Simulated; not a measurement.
# The substitutional impurity Bi_C in C (Fd-3m) at charge −1, part 2 of 2

Wanted: the geometry of Bi_C at charge −1 in C (Fd-3m), and the states that it brings. We take a cell of 128 host atoms with 1 C taken out and 1 Bi put in.

Plane-wave PAW DFT, PBEsol; relaxation and single points of a defect supercell at fixed charge in a uniform background.

So far: Starting point; Relaxation, PBEsol.

### Step 3. Single point

Level of this step: plane-wave PAW DFT, PBEsol; single point of a charged defect supercell on the structure relaxed with PBEsol; PAW set soft_1.

The relaxed structure is kept and the sampling changed to a 2×2×2 shifted mesh. This run also reports how far each state near the gap is spread, and the spin density at the nuclei.

The sampling is now a 2×2×2 shifted mesh.

Input file qm1_M2.point/input.yaml:

```yaml
crystal:
  checkpoint: "../qm1_M2.relax.run"
  host: checkpoint
total_charge: -1
basis:
  ecutwfc: 420
  xc_grid: 2
hamiltonian:
  xc: pbesol
  pseudopotentials: { kind: paw, paw: { folder: soft_1 }, xc_functional: pbe }
kpoints:
  mp_grid: { grid: [2, 2, 2], shift: [0.5, 0.5, 0.5] }
magnetization:
  spin_polarized: true
  initial_magnetization: 2
  spin_locking: { lock_magnetization: hard }
scf:
  occupations: { method: fermi_dirac, width: 0.01 }
  max_iter: 100
output:
  forces: true
  eigenvalues: true
  charged_corrections:
    epsilon: 5.87
    static_epsilon: 5.87
    defect_position: [0.5, 0.5, 0.5]
  eigenstates: { localisation: true }
  populations: true
  efg: {}
checkpoint:
  read: "../qm1_M2.relax.run"
  write: "../qm1_M2.point.run"
  compress: false
  write_wavefunctions: false
  write_every: 100000
```

Started as:

```console
$ dft run input.yaml --threads 4 --pin off --max-ram 7536MiB --backend cpu --events-out ev --progress --plain --runs-dir out
```

Numbers of over 12 decimals in the logs are rounded to 6 here.

The program printed:

```text
[...]
crystal.checkpoint: the structure is that of <dir>, a `relax` run, at its step 10: its result, under pbesol at a charge of -1 e; 128 atoms read, 0 with a starting moment; crystal.structure_sha256 for this input is
Bi: output.efg is read without spin–orbit coupling, which moves field gradients at and beside such atoms by some per cent and up to a factor of two; PAW files take it under magnetization.noncollinear and magnetization.spin_orbit
[...]
Crystal: 128 atoms, lattice volume = 718.100 Å³
Basis set: ecut = 420 eV, 14163 PW (Γ), exchange–correlation on 144×144×144 points (8 copies of the dense FFT grid, shifted against one another)
Bands: 391, of which v1, the nominal top of the filled ones, is band 262 counted from 1 (261 counted from 0)
Symmetry: 1 space group operations
[...]
k-points: 4 of 8 (time reversal used)
[...]
Stability of the state it starts from, as read at its close in the collinear treatment: not read negative (Ritz values of 1 − χ₀K, real part plus size of imaginary part, from 0.89 to 2.2, by its mixing steps under no symmetry); [...]
Starting moments: Σ|m| = 2 μB on 128 of 128 sites; this step starts from the density that it was given
[...]
iter 1 solved again at ethr=1.28e-5 eV; its pass at ethr=3.10e-3 eV (dr2=6.70e-2 eV) is discarded
[...]
SCF iter   7: F=-43532.763631 eV  HF=-43532.763631 eV  |F-HF|=5.78e-9  |Δ(HF+E_count)|=   1.66e-8  Δρ=6.91e-7 (↑6.91e-7 ↓5.62e-7)  dr2=1.11e-8  dr2_m=4.64e-10  M=2.000 μB ∫|m|=2.013 μB  ethr=1.91e-11  ⟨swp⟩=7.0  Hψ=10525  notcnv=0
SCF 1 converged in 7 iterations: F = -43532.763631 eV  dr2 = 1.11e-8
[...]
SCF converged after 7 iterations
[...]
Magnetization: 2.0000 μB (263.0000 up, 261.0000 down)
Absolute magnetization: 2.0114 μB (∫|ρ↑−ρ↓|, with the PAW one-centre terms)
[...]
Per-site moments (μB) at R_I (Å): [(0.00155287, 0.634776), (0.00172306, 0.634361), (0.00263177, 0.633652), [... 125 left out ...]
Free energy (F): -43532.763631 eV
[...]
Internal energy: -43532.762635 eV  (E = F + TS)
E sigma→0 (E₀):  -43532.763133 eV
Entropy (-TS):   -0.000996 eV (-0.008 meV/atom)
Fermi energy:    18.109864 (↑ 18.326628, ↓ 16.065885) eV
[...]
--- Forces (eV/Å), atoms counted from 1 ---
  atom   1  C      0.04630273     0.01200670     0.01057134
  atom   2  C     -0.05094938    -0.02827284    -0.02548401
  [... 50 atoms left out ...]
  atom  53  C      0.26203481     0.03317236     0.03050596
  atom  54  C     -0.09550232    -0.09025148    -0.09250604
  [... 6 atoms left out ...]
  atom  61  C     -0.20690347     0.11107267     0.25986094
  [... 16 atoms left out ...]
  atom  78  C     -0.01020664     0.08733818    -0.07322117
  [... 5 atoms left out ...]
  atom  84  C      0.00735462    -0.05921262     0.08558461
  atom  85  Bi     0.18973567     0.02788504     0.02128406
  atom  86  C      0.06331591     0.11516544     0.11802303
  atom  87  C     -0.03687715    -0.01247255    -0.08689139
  [... 5 atoms left out ...]
  atom  93  C     -0.03808631    -0.07870876    -0.00506135
  [... 23 atoms left out ...]
  atom 117  C      0.04407772     0.01533382     0.01464827
  [... 11 atoms left out ...]
  max |Σ_I F_I| component: 1.15e-5 eV/Å
--- PAW observables at the nuclei: V_zz in 10²¹ V/m², potentials from the cell's mean, atoms counted from 1 ---
  [... 104 lines on atoms farther from the defect left out ...]
  atom  53  C  V_zz =    -0.968971   η = 0.1351   by run symmetry: allowed
            electrostatic potential = -419.860741 V   contact ρ = 860.112137 e/Å³   contact ρ_s (e/Å³): all electrons +0.241394, valence +0.239843
  atom  54  C  V_zz =    -2.460388   η = 0.0610   by run symmetry: allowed
[...]
atom  61  C  V_zz =    -1.032579   η = 0.0488   by run symmetry: allowed
[...]
atom  78  C  V_zz =    -2.456531   η = 0.0188   by run symmetry: allowed
[...]
atom  84  C  V_zz =    -2.459545   η = 0.0162   by run symmetry: allowed
[...]
atom  85  Bi V_zz =    +4.698446   η = 0.1229   by run symmetry: allowed
[...]
atom  86  C  V_zz =    -2.404622   η = 0.0129   by run symmetry: allowed
[...]
atom  87  C  V_zz =    -0.921216   η = 0.0208   by run symmetry: allowed
[...]
atom  93  C  V_zz =    -0.920562   η = 0.0234   by run symmetry: allowed
[...]
atom 117  C  V_zz =    -0.910573   η = 0.0197   by run symmetry: allowed
[...]
--- Charged-cell corrections in eV (Makov–Payne, q = -1.000 e, ε = 5.870) ---
[...]
E_corr1          = +0.395605  (monopole, q²α_M/2εL)
[...]
--- Band table (eV; the first three rows and the last of 8) ---
[...]
[... further k-points left out ...]
--- Löwdin populations: 128 sites ---
  site symbol       q [e]    m [muB]
     0      C      3.9935     0.0040
     1      C      3.9942     0.0045
  [... 50 atoms left out ...]
    52      C      4.0059     0.0153
    53      C      4.2443     0.1027
  [... 6 atoms left out ...]
    60      C      4.0030     0.0128
  [... 16 atoms left out ...]
    77      C      4.2421     0.1086
  [... 5 atoms left out ...]
    83      C      4.2418     0.1099
    84     Bi     13.4891     0.1748
    85      C      4.2435     0.0735
    86      C      4.0011     0.0081
  [... 5 atoms left out ...]
    92      C      4.0012     0.0081
  [... 23 atoms left out ...]
   116      C      4.0025     0.0088
  [... 11 atoms left out ...]
  spilling = 0.003678 (of n_electrons = 524.000000)
```

It took 5 min on 4 threads of Arm Neoverse V1, shared host; peak memory 5.6 GiB.

Reading the cycles: dr2 is the Hartree energy of the density residual (eV), the measure of convergence; HF is the Harris–Foulkes estimate of the energy, which meets the free energy F at convergence.

Under PBEsol at a 2×2×2 shifted mesh the largest force component on this structure is 0.36 eV/Å, so it isn't at rest in these settings.

States next to the filling edge at the first k-point, on the run's own zero (eigenstates.tsv). The participation number counts the atoms that a state is spread over, of 128; bands count from 0.

```
spin  band  energy (eV)  occupation  participation  largest share on  share
down   255       12.999        1.00           83.3               C86   0.06
down   256       13.376        1.00           69.3               C78   0.06
down   257       13.377        1.00           70.1               C84   0.07
down   258       13.754        1.00           21.4               C86   0.16
down   259       14.192        1.00           28.1               C54   0.13
down   260       14.205        1.00           27.3               C84   0.11
down   261       17.924        0.00           26.7              Bi85   0.11
down   262       18.342        0.00          105.2               C76   0.02
down   263       18.417        0.00          107.6               C53   0.02
down   264       18.508        0.00          123.0              Bi85   0.01
down   265       18.520        0.00          116.6              C117   0.01
  up   257       13.322        1.00           63.3               C84   0.07
  up   258       13.672        1.00           25.0               C86   0.15
  up   259       14.110        1.00           34.0               C54   0.12
  up   260       14.120        1.00           33.1               C84   0.10
  up   261       17.720        1.00           21.6              Bi85   0.13
  up   262       18.295        0.96          103.1               C76   0.02
  up   263       18.381        0.00          105.6               C53   0.02
  up   264       18.471        0.00          121.6              Bi85   0.02
  up   265       18.491        0.00          116.4              C117   0.01
  up   266       18.496        0.00          116.6               C87   0.01
  up   267       18.650        0.00           94.2               C86   0.04
```

Under PBEsol at the first k-point of a 2×2×2 shifted mesh, the highest filled state is spin up, spread over 103 of 128 atoms, and the lowest empty one, 0.37 eV below it, is spin down, spread over 27 of 128 atoms.

Löwdin populations of the atoms near the centre, and their excess over far atoms of the same element, which can also hold differences between inequivalent host sites (the log counts sites from 0):

```
atom  distance from the centre (Å)  electrons  excess
Bi85                          0.03     13.489       -
 C86                          1.92      4.244   0.248
 C54                          1.95      4.244   0.249
 C84                          1.97      4.242   0.246
 C78                          1.97      4.242   0.247
 C93                          2.59      4.001   0.006
 C87                          2.59      4.001   0.006
C117                          2.59      4.003   0.007
```

The largest moments in the atoms' spheres: C84 0.06, C78 0.06, C54 0.06, Bi85 0.05, C86 0.04, C65 0.01 μB.

Isotropic hyperfine couplings from the contact spin densities (Fermi contact term with core polarisation, no dipolar part), the largest:

```
atom  isotope  distance from the centre (Å)  contact spin density (e/Å³)  A (MHz)
Bi85    209Bi                          0.03                          111   6016.6
 C54      13C                          1.95                        0.308     25.7
 C84      13C                          1.97                        0.299     24.9
 C78      13C                          1.97                        0.298     24.8
C127      13C                          6.15                        0.273     22.7
 C83      13C                          2.61                        0.249     20.7
 C77      13C                          2.61                        0.246     20.5
 C65      13C                          5.02                        0.244     20.4
 C53      13C                          2.60                        0.241     20.1
C115      13C                          2.61                        0.238     19.8
```

From the caveats of place-levels on the PBEsol run of this state at a 2×2×2 shifted mesh, each cut to its opening words:

- charge −1 (2 μB): it parts from the run at its places by a charge that spreads by about 3 Å along one vector (1.4 Å or more is wide), by its potential at epsilon 5.87, taken for [...]
- charge −1 (2 μB): its moments are held at its close (magnetization.spin_locking), by a field of 0.201 eV a Bohr magneton, and its energy and levels are of the state that this [...]

### Step 4. What came out

```
charge                                                                 : −1
total moment                                                           : 2.00 μB, locked in the input
energy over the lowest state of this charge, uncorrected               : 0.20 eV
energy gained in the first finished relaxation of this state as set up : 34.29 eV, from the randomly displaced start
largest displacement from the ideal sites                              : 0.43 Å
neighbours of Bi85                                                     : C 1.95, C 1.95, C 1.95, C 1.95, C 2.58, C 2.58, C 2.58, C 2.60, C 2.60, C 2.61, C 2.61, C 2.61, C 2.62, C 2.62 Å
move of Bi85 off its site                                              : 0.03 Å
highest filled state at the first k-point                              : spin up, spread over 103 of 128 atoms
lowest empty state at the first k-point                                : 0.37 eV below it, spin down, spread over 27 of 128 atoms
```

**Reading.** At charge −1 the cell relaxes by 34.29 eV from its start (a figure that depends in part on that start) in its first finished relaxation; after the last one (PBEsol) atoms stand up to 0.43 Å from the ideal sites; at the first k-point the highest filled state is spread over 103 of 128 atoms and the lowest empty one lies 0.37 eV below it. place-levels (PBEsol) holds charge −1 at 0 μB (lowest) and 2 μB (0.15 eV over the lowest), and puts (0/−1) at 4.14 eV (with band filling) above the valence top, with a gap of 4.02 eV. Another run of this charge, with another spin or start, lies 0.20 eV lower under PBEsol at a 2×2×2 shifted mesh, a margin that sampling or further relaxation can turn. The energy fell by 34.287 eV from the randomly displaced start; against the sites as typed, C84 ends farthest off, by 0.43 Å, once the mean shift is taken out. Under PBEsol the spin or a carrier reads as spread out; as far as it is, those hyperfine couplings shrink as the cell grows and aren't those of a centre alone. What this leaves open: PBEsol makes the gap too small and tends to spread out bound carriers; spin–orbit coupling, which can matter with heavy atoms, is left out; force components of up to 0.36 eV/Å remain in a run at the final settings.

[Logs are printed without paths, hosts, clocks, repeated set-up lines and the standing remarks that a program may print on its own settings, such as how far it seeks lower states.]

[Hosts, paths, dates, database ids (printed as entryN), source tags and the programs' standing remarks are cut or masked in the printed files.]

[A defect's name tells the site on which it was built; relaxed atoms can leave that site.]

[For some hosts the program warned that the k-mesh of the response run may be too coarse for force constants and the static dielectric constant; such warnings are not shown here.]
